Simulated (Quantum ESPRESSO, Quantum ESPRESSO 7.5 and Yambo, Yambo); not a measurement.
**Mg2Ge (Fm-3m): a self-consistent loop beyond G0W0, cycle by cycle**

How far does self-consistency move the gap of Mg2Ge (Fm-3m)?

Calculated with Quantum ESPRESSO 7.5 and Yambo 5.3.0; PBE and many-body steps on it, plane waves.

The database entry behind the starting cell differs from later determinations by our own check (0.1 to 0.3 % short, probably kX units), so it need not match the best structure at ambient conditions.

### Step 1. The starting structure

It takes space group Fm-3m (No. 225, cubic). The conventional cell has a = 6.378 Å, b = 6.378 Å, c = 6.378 Å, α = 90.00°, β = 90.00°, γ = 90.00°. Mg has 4 Ge at 2.76 Å nearest. Nearest to Ge lie 8 Mg at 2.76 Å. Farther neighbours are not listed.

As a file:

```cif
data_structure
_symmetry_space_group_name_H-M 'Fm-3m'
_symmetry_Int_Tables_number 225
_cell_length_a 6.3780
_cell_length_b 6.3780
_cell_length_c 6.3780
_cell_angle_alpha 90.000
_cell_angle_beta 90.000
_cell_angle_gamma 90.000
_cell_volume 259.45
loop_
_atom_site_label
_atom_site_type_symbol
_atom_site_symmetry_multiplicity
_atom_site_Wyckoff_symbol
_atom_site_fract_x
_atom_site_fract_y
_atom_site_fract_z
_atom_site_occupancy
Mg1 Mg 8 c 0.25000 0.75000 0.75000 1
Ge1 Ge 4 a 0.00000 0.00000 0.00000 1
```

The cell and positions come from the Crystallography Open Database and are kept as given unless a step says otherwise.

### Step 2. Empty states on the mesh, 4×4×4 mesh, 116 bands

This step: Quantum ESPRESSO 7.5; DFT, PBE, plane waves, norm-conserving pseudopotentials.

The sums over transitions need many empty states on a uniform mesh; this step solves for them.

Input file pw.in:

```
&control
  calculation = 'nscf'
  prefix = 'x'
  outdir = 'o'
  pseudo_dir = 'pseudo'
/
&system
  ibrav = 0
  nat = 3
  ntyp = 2
  ecutwfc = 116.0
  nbnd = 116
  force_symmorphic = .true.
/
&electrons
  conv_thr = 1e-9
  electron_maxstep = 80
  diago_full_acc = .true.
  diago_thr_init = 5e-6
/
ATOMIC_SPECIES
  Mg 24.305 Mg.upf
  Ge 72.63 Ge.upf
CELL_PARAMETERS angstrom
  0.0000000000 3.1890000000 3.1890000000
  3.1890000000 0.0000000000 3.1890000000
  3.1890000000 3.1890000000 -0.0000000000
ATOMIC_POSITIONS crystal
  Mg 0.2500000000 0.2500000000 0.2500000000
  Mg 0.7500000000 0.7500000000 0.7500000000
  Ge 0.0000000000 0.0000000000 0.0000000000
K_POINTS automatic
  4 4 4 0 0 0
```

Run with:

```console
> OMP_NUM_THREADS=1 mpirun -n 4 pw.x -nk 4 -in pw.in > pw.out
```

The log of the run:

```text
Program PWSCF v.7.5 starts

     This program is part of the open-source Quantum ESPRESSO suite
     for quantum simulation of materials; please cite
         "P. Giannozzi et al., J. Phys.:Condens. Matter 21 395502 (2009);
         "P. Giannozzi et al., J. Phys.:Condens. Matter 29 465901 (2017);
         "P. Giannozzi et al., J. Chem. Phys. 152 154105 (2020);
     in publications or presentations arising from this work. More details at

     Atomic positions and unit cell read from directory:
     o/x.save/

     Message from routine setup:
[...]
51.2502  51.5717  51.5717  51.8001  51.9257  51.9257  52.5018  52.5018
     [... 3 further rows ...]
    68.0018  69.5906  70.2637  70.2637  70.3200  70.3200  72.7050  72.9475
    72.9762  72.9762  73.6606  73.6606

          k = 0.3536 0.0000 0.0000 (  9229 PWs)   bands (ev):

     [... further k-points ...]

     highest occupied, lowest unoccupied level (ev):     7.5212    7.6559

     XML data file, pseudopotentials, collected wavefunctions

=------------------------------------------------------------------------------=
   JOB DONE.
=------------------------------------------------------------------------------=
```

Elapsed: 13 s, on 4 MPI ranks of Arm Neoverse V2, shared host; peak memory 0.62 GiB; 53 s of CPU time.

Numbers from this step:

| Quantity | Value |
| --- | --- |
| gap | 0.1347 eV |
| k of the valence top | 0, 0, 0 |
| k of the conduction bottom | 0, -0.5, -0.5 |
| least direct gap | 1.045 eV |
| k points computed | 8 |
| lowest point of the top converged band, above the valence top | 63.8229 eV |

On this mesh the gap is 0.135 eV.

The density comes from a self-consistent run that is not shown.

### Step 3. Conversion and set-up

This step: Yambo 5.3.0; conversion and set-up on PBE, plane waves, norm-conserving pseudopotentials.

The states are converted to the many-body program's format and the q mesh is built.

Run with:

```console
> (cd o/x.save; p2y > p2y.log; mv SAVE ../..); yambo > setup.log
```

The log of the run:

```text
 Yambo, version 5.3.0

 [02] CORE Variables Setup
 =========================

  [02.01] Unit cells
  ==================

  Cell kind             :  FCC
  Atoms in the cell     :  Mg  Ge
  number of Mg atoms    :  2
  number of Ge atoms    :  1

  List of atomic masses
  Mass of Mg    :  24.30500
  Mass of Ge    :  72.63000

  List of atomic coordinates    : [cc]
  Mg1       :  3.013168  3.013168  3.013168  order 1
  Mg2       :  9.039505  9.039505  9.039505  order 2
  Ge1       :  0.000000  0.000000  0.000000  order 3

[...]
==========================================

 IBZ Q-points                                      :   8
 BZ  Q-points                                      :   64

 K/Q-points units:
 rlu = crystal or reduced units; cc = cartesian coordinates; iku = interal k-units

 Q [1]          [rlu]:  0.000000  0.000000  0.000000
 Q [2]          [rlu]: -0.35706E-16 -0.79505E-17  0.25000
 Q [3]          [rlu]:  0.15901E-16  0.15901E-16 -0.50000
[...]
Q [7]          [rlu]:  0.20865E-16 -0.50000     -0.50000
 Q [8]          [rlu]:  0.250000 -0.500000 -0.250000

  [03.01] X indexes
  =================

   [03.01.01] Sigma indexes
   ========================

 [06] Game Over & Game summary
```

### Step 4. G0W0

Now the one-shot GW correction: screening in the RPA, then the self-energy of the levels asked for.

This step: G0W0 on PBE, plane waves, norm-conserving pseudopotentials.

Input file gw1.in:

```
HF_and_locXC
gw0
dyson
ppa
em1d
rim_cut
RandQpts= 1000000
RandGvec= 1 RL
EXXRLvcs= 116 Ry
VXCRLvcs= 464 Ry
Chimod= "HARTREE"
% BndsRnXp
 1 | 116 |
%
NGsBlkXp= 11 Ry
% LongDrXp
 1 | 1 | 1 |
%
% GbndRnge
 1 | 116 |
%
DysSolver= "n"
ExtendOut
PPAPntXp= 27.21138 eV
% QPkrange
 1 | 1 | 20 | 23 |
 7 | 7 | 20 | 23 |
%
```

Run with:

```console
> OMP_NUM_THREADS=1 mpirun -n 4 yambo -F gw1.in -J gw1 -C gw1 > gw1.log
```

The log of the run:

```text
 Yambo, version 5.3.0

 [02] CORE Variables Setup
 =========================

  [... cell, symmetries and grids as in the set-up ...]

  [02.05] Energies & Occupations
  ==============================

  [X] === General ===
  [X] Electronic Temperature                        :  0.000000  0.000000 [eV K]
  [X] Bosonic    Temperature                        :  0.000000  0.000000 [eV K]
  [X] Finite Temperature mode                       : no
  [X] El. density                                   :  0.64752E+24 [cm-3]
  [X] Fermi Level                                   :  7.521219 [eV]

  [X] === Gaps and Widths ===
  [X] Conduction Band Min                           :  0.134711 [eV]
  [X] Valence Band Max                              :  0.000000 [eV]
  [X] Filled Bands                                  :  21
  [X] Empty Bands                                   :   22  116
  [X] Direct Gap                                    :  1.045468 [eV]
  [X] Direct Gap localized at k                     :  1
  [X] Indirect Gap                                  :  0.134711 [eV]
  [X] Indirect Gap between kpts                     :   1   7
  [X] Last valence band width                       :  2.717375 [eV]
  [X] 1st conduction band width                     :  2.645847 [eV]

 [03] Transferred momenta grid and indexing
 ==========================================

 IBZ Q-points                                      :   8
 BZ  Q-points                                      :   64

 K/Q-points units:
 rlu = crystal or reduced units; cc = cartesian coordinates; iku = interal k-units

 Q [1]          [rlu]:  0.000000  0.000000  0.000000
 Q [2]          [rlu]: -0.35706E-16 -0.79505E-17  0.25000
 Q [3]          [rlu]:  0.15901E-16  0.15901E-16 -0.50000
 Q [4]          [rlu]: -0.10433E-16  0.25000      0.25000
 Q [5]          [rlu]: -0.12489E-16  0.25000      0.50000
 Q [6]          [rlu]:  0.13632E-16  0.25000     -0.25000
 Q [7]          [rlu]:  0.20865E-16 -0.50000     -0.50000
 Q [8]          [rlu]:  0.250000 -0.500000 -0.250000

 [04] Coloumb potential Random Integration (RIM)
 ===============================================

  [04.01] RIM initialization
  ==========================

  * Diagonal components only detected *

  8 x (sBL volume)        :  0.070837 [a.u.]
  sBZ random points       :  1000000
  Points outside the sBZ  :   7968281
  RL volume               :  0.566695 [a.u.]
  Integrated volume       :  0.568951 [a.u.]

  [04.02] RIM integrals
  =====================

  Gamma point sphere radius             :  0.075053 [a.u.]
  Points outside the sphere             :   800476
  [Int_sBZ(q=0) 1/q^2]*(Vol_sBZ)^(-1/3) =:  7.776341
                                 should be <:  7.795600

  Summary of Coulomb integrals for non-metallic bands |Q|[au] RIM/Bare

  Q [1] 0.100000E-4 0.997530 * Q [2] 0.225734 1.069186
  Q [4] 0.260655 1.068537 * Q [6] 0.368622 1.029949
  Q [5] 0.432248 1.023412 * Q [3] 0.451468 1.020404
  Q [7] 0.521311 1.016961 * Q [8] 0.582843 1.014075

 [05] Dipoles
 ============

  [05.01] Setup: observables and procedures
  =========================================

 [06] Dynamic Dielectric Matrix (PPA)
 ====================================

 [WR./gw1//ndb.pp]---------------------------------------------------------------
  Brillouin Zone Q/K grids (IBZ/BZ)                :    8   64    8   64
  RL vectors                                       :  10849 [WF]
  Coulomb cutoff potential                         : none
  Electronic Temperature                           :  0.000000 [K]
  Bosonic    Temperature                           :  0.000000 [K]
  PPA    diel. fun.  energies                      : Perdew, Burke & Ernzerhof(X)+Perdew, Burke & Ernzerhof(C)
  wavefunctions                                    : Perdew, Burke & Ernzerhof(X)+Perdew, Burke & Ernzerhof(C)
  Global Gauge                                     : length
  X matrix size                                    :  307
  X band range                                     :    1  116
  X e/h energy range                               : -1.000000 -1.000000 [eV]
  X Time ordering                                  : R
  X Hxc Kernel                                     : HARTREE
  X Drude frequency                                :  0.000000  0.000000
  X poles                                          :  100.0000 [o/o]
  RL vectors in the sum                            :  10849
  [r,Vnl] included                                 : yes
  Field direction                                  :  0.577350E-5  0.577350E-5  0.577350E-5
  BZ energy Double Grid                            : no
  BZ energy DbGd points                            : 0
  BZ Q point size factor                           : -1.000000
  X Optical Averaged directions                    : none

 [07] Local Exchange-Correlation + Non-Local Fock
 ================================================

 [VXC] Plane waves :   74129
 [EXS] Plane waves :   9305

 QP @ state[ 1 ] K range:  1  1
 QP @ state[ 1 ] b range:  20  23
 QP @ state[ 2 ] K range:   7   7
 QP @ state[ 2 ] b range:  20  23

 [xc] Functional : Perdew, Burke & Ernzerhof(X)+Perdew, Burke & Ernzerhof(C)
 [xc] LIBXC used to calculate xc functional
  PP Number of Atomic Species                      :  2
  NLCC RL compoments                               :   74129
  PP Number of Atomic Species                      :  2
  NLCC RL compoments                               :   74129

 [xc] E_xc :  -39.00945 [Ha]
      E_xc :  -78.01889 [Ry]

  Local XC kind (lXC) : Perdew, Burke & Ernzerhof(X)+Perdew, Burke & Ernzerhof(C)
  Non-Local XC kind (nlXC) : Hartree-Fock

  Corrections @ K [1] :  [eV]
 <20|nlXC|20> = -12.52077  0.99060E-17 <20|lXC|20> = -11.37913  0.11695E-16
 <21|nlXC|21> = -12.52084  0.13777E-16 <21|lXC|21> = -11.37913  0.22887E-18
 <22|nlXC|22> = -7.403097  0.64734E-17 <22|lXC|22> = -11.24700 -0.24052E-18
 <23|nlXC|23> = -5.742953 -0.55999E-17 <23|lXC|23> = -9.833189 -0.47194E-16

  Corrections @ K [7] :  [eV]
 <20|nlXC|20> = -12.55217  0.47556E-17 <20|lXC|20> = -10.54796 -0.10973E-20
 <21|nlXC|21> = -12.55219  0.78982E-17 <21|lXC|21> = -10.54796  0.70809E-16
 <22|nlXC|22> = -4.872868 -0.53656E-17 <22|lXC|22> = -8.133528 -0.47184E-16
 <23|nlXC|23> = -6.268955 -0.59516E-17 <23|lXC|23> = -9.742902 -0.11805E-16

 [08] Dyson equation: Newton solver
 ==================================

  [08.01] G0W0 (W PPA)
  ====================

  [  GW  ] Bands range     :    1  116
  [GW/PPA] G damping       :  0.100000 [eV]

  QP @ state[ 1 ] K range:  1  1
  QP @ state[ 1 ] b range:  20  23
  QP @ state[ 2 ] K range:   7   7
  QP @ state[ 2 ] b range:  20  23

   Sc/G bands                                       :    1  116
   Sc/G damping                                     :  0.100000 ev
   Sc bands terminator                              : no
   Sx RL components                                 :   9305

   QP @ state[ 1 ] K range                          :  1  1
   QP @ state[ 1 ] b range                          :  20  23
   QP @ state[ 2 ] K range                          :   7   7
   QP @ state[ 2 ] b range                          :  20  23
   GF energies kind                                 : Perdew, Burke & Ernzerhof(X)+Perdew, Burke & Ernzerhof(C)
   GF WF`s kind                                     : Perdew, Burke & Ernzerhof(X)+Perdew, Burke & Ernzerhof(C)
   Xs energies kind                                 : Perdew, Burke & Ernzerhof(X)+Perdew, Burke & Ernzerhof(C)
   Xs WF`s kind                                     : Perdew, Burke & Ernzerhof(X)+Perdew, Burke & Ernzerhof(C)

 [11] Game Over & Game summary
```

This step gave:

| Property | Result |
| --- | --- |
| G0W0 gap on the points computed | 0.4303 eV |
| starting gap on the mesh | 0.1347 eV |
| k of the valence top | 0, 0, 0 |
| k of the conduction bottom | 0, -0.5, -0.5 |
| least direct G0W0 gap on the computed points | 1.615 eV |
| Z at the valence top | 0.7763 |
| Z at the conduction bottom | 0.7885 |

The gap on the mesh goes from 0.13 eV to 0.43 eV, a correction of +0.30 eV.

### Step 5. evGW0, cycle 1

This step: evGW0 on PBE, plane waves, norm-conserving pseudopotentials.

gw3.in, as its differences from gw1.in of step 4:

```diff
@@ -25,4 +25,4 @@
 % QPkrange
- 1 | 1 | 20 | 23 |
- 7 | 7 | 20 | 23 |
+ 1 | 8 | 18 | 26 |
 %
+GfnQPdb= "E < ./gw2/ndb.QP"
```

Run with:

```console
> OMP_NUM_THREADS=1 mpirun -n 4 yambo -F gw3.in -J gw3,gw1_W -C gw3 > gw3.log
```

The log of the run:

```text
 Yambo, version 5.3.0

 [02] CORE Variables Setup
 =========================

  [... cell, symmetries and grids as in the set-up ...]

  [02.05] Energies & Occupations
  ==============================

  [X] === General ===
  [X] Electronic Temperature                        :  0.000000  0.000000 [eV K]
  [X] Bosonic    Temperature                        :  0.000000  0.000000 [eV K]
  [X] Finite Temperature mode                       : no
  [X] El. density                                   :  0.64752E+24 [cm-3]
  [X] Fermi Level                                   :  7.521219 [eV]

  [X] === Gaps and Widths ===
  [X] Conduction Band Min                           :  0.134711 [eV]
  [X] Valence Band Max                              :  0.000000 [eV]
  [X] Filled Bands                                  :  21
  [X] Empty Bands                                   :   22  116
  [X] Direct Gap                                    :  1.045468 [eV]
  [X] Direct Gap localized at k                     :  1
  [X] Indirect Gap                                  :  0.134711 [eV]
  [X] Indirect Gap between kpts                     :   1   7
  [X] Last valence band width                       :  2.717375 [eV]
  [X] 1st conduction band width                     :  2.645847 [eV]

 [03] Transferred momenta grid and indexing
 ==========================================

 IBZ Q-points                                      :   8
 BZ  Q-points                                      :   64

 K/Q-points units:
 rlu = crystal or reduced units; cc = cartesian coordinates; iku = interal k-units

 Q [1]          [rlu]:  0.000000  0.000000  0.000000
 Q [2]          [rlu]: -0.35706E-16 -0.79505E-17  0.25000
 Q [3]          [rlu]:  0.15901E-16  0.15901E-16 -0.50000
[...]
[G+QP] Indirect Gap                               :  0.430354 [eV]
  [G+QP] Indirect Gap between kpts                  :   1   7
  [G+QP] Last valence band width                    :  2.820388 [eV]
  [G+QP] 1st conduction band width                  :  2.687388 [eV]

  [coarse-grid] Minimum Bare Gap        [ev]:  0.134711
  [coarse-grid] Minimum Gap Correction  [ev]:  0.295644

  Eqp @ K [1]
  -157.4927 -106.3850 -106.3850 -106.3850  -73.7363  -73.7335  -41.6221  -41.6221
  -41.62214 -41.60884 -41.60884 -41.60884 -22.99110 -22.99110 -22.99110 -22.97363
   -22.9736     -9.52880    -0.287355E-4   0.00000    -0.665874E-4   1.61524      3.33359      3.33376
[...]
Eqp @ K [2]
[...]
Eqp @ K [3]
[...]
Eqp @ K [4]
[...]
Eqp @ K [5]
[...]
[... 2 further k-points ...]
  Eqp @ K [8]
[...]
12.96984  15.65368  15.65368  15.97507  16.92048  17.44490  17.63972  19.27304
   19.27304  19.54407  20.28352  20.28352  20.56914  25.77649  26.48217  26.48217

 [07] Dipoles
 ============

  [07.01] Setup: observables and procedures
  =========================================

 [08] Dynamic Dielectric Matrix (PPA)
 ====================================

   Sc/G bands                                       :    1  116
   Sc/G damping                                     :  0.100000 ev
   Sc bands terminator                              : no
   Sx RL components                                 :   9305

   QP @ state[ 1 ] K range                          :   1   8
   QP @ state[ 1 ] b range                          :  18  26
   GF energies kind                                 : Perdew, Burke & Ernzerhof(X)+Perdew, Burke & Ernzerhof(C)+ E < ./gw2/ndb.QP + @E Fit
   GF WF`s kind                                     : Perdew, Burke & Ernzerhof(X)+Perdew, Burke & Ernzerhof(C)
   Xs energies kind                                 : Perdew, Burke & Ernzerhof(X)+Perdew, Burke & Ernzerhof(C)
   Xs WF`s kind                                     : Perdew, Burke & Ernzerhof(X)+Perdew, Burke & Ernzerhof(C)

 [13] Game Over & Game summary
```

This step gave:

```yaml
quasiparticle_gap_on_the_mesh: 0.4615 eV
gap_of_the_density_functional_on_the_mesh: 0.1347 eV
k_of_the_valence_top: 0, 0, 0
k_of_the_conduction_bottom: 0, -0.5, -0.5
least_direct_quasiparticle_gap_on_the_computed_points: 1.674 eV
z_at_the_valence_top: 0.7786
z_at_the_conduction_bottom: 0.7940
```

Against G0W0 in Yambo (4×4×4 mesh, 116 bands, screening to 149.7 eV, Godby-Needs plasmon pole), the gap moves by +0.031 eV.

The program's own table gives 0.522 eV, which is too large where the input levels are shifted: this version takes Σc at the unshifted level E₀, yet steps from the shifted one. The value above is the Newton step from E₀, E₀ + Z(Σc + Σx − Vxc), rebuilt from the printed columns.

### Step 6. evGW0, cycle 2

The corrected levels of the last cycle go back in.

gw4.in, as its differences from gw3.in of step 5:

```diff
@@ -27,2 +27,2 @@
 %
-GfnQPdb= "E < ./gw2/ndb.QP"
+GfnQPdb= "E < ./gw3_fix/ndb.QP"
```

Run with:

```console
> OMP_NUM_THREADS=1 mpirun -n 4 yambo -F gw4.in -J gw4,gw1_W -C gw4 > gw4.log
```

The log of the run:

```text
 Yambo, version 5.3.0

 [02] CORE Variables Setup
 =========================

  [... cell, symmetries and grids as in the set-up ...]

  [02.05] Energies & Occupations
  ==============================

  [X] === General ===
  [X] Electronic Temperature                        :  0.000000  0.000000 [eV K]
  [X] Bosonic    Temperature                        :  0.000000  0.000000 [eV K]
  [X] Finite Temperature mode                       : no
  [X] El. density                                   :  0.64752E+24 [cm-3]
[...]
Sx RL components                                 :   9305

   QP @ state[ 1 ] K range                          :   1   8
   QP @ state[ 1 ] b range                          :  18  26
   GF energies kind                                 : Perdew, Burke & Ernzerhof(X)+Perdew, Burke & Ernzerhof(C)+ E < ./gw2/ndb.QP + @E Fit+ E < ./gw3_fix/
   GF WF`s kind                                     : Perdew, Burke & Ernzerhof(X)+Perdew, Burke & Ernzerhof(C)
   Xs energies kind                                 : Perdew, Burke & Ernzerhof(X)+Perdew, Burke & Ernzerhof(C)
   Xs WF`s kind                                     : Perdew, Burke & Ernzerhof(X)+Perdew, Burke & Ernzerhof(C)

 [13] Game Over & Game summary
```

This step gave:

```yaml
quasiparticle_gap_on_the_mesh: 0.4642 eV
gap_of_the_density_functional_on_the_mesh: 0.1347 eV
k_of_the_valence_top: 0, 0, 0
k_of_the_conduction_bottom: 0, -0.5, -0.5
least_direct_quasiparticle_gap_on_the_computed_points: 1.680 eV
```

Against the cycle before, the gap moves by +0.003 eV.

The program's own table gives 0.531 eV, which is too large where the input levels are shifted: this version takes Σc at the unshifted level E₀, yet steps from the shifted one. The value above is the Newton step from E₀, E₀ + Z(Σc + Σx − Vxc), rebuilt from the printed columns.

[end of part 1 of 2]

[Paths, hosts, dates, memory and timing lines, banners, echoed tables and standing remarks are left out of the program output.]

[Logs are printed without paths, hosts, clocks, repeated set-up lines and the standing remarks that a program may print on its own settings, such as how far it seeks lower states.]

[Runs of the session that timed out or met a known fault of the program may be left out.]

[Hosts, paths, dates, database ids (printed as entryN), source tags and the programs' standing remarks are cut or masked in the printed files.]
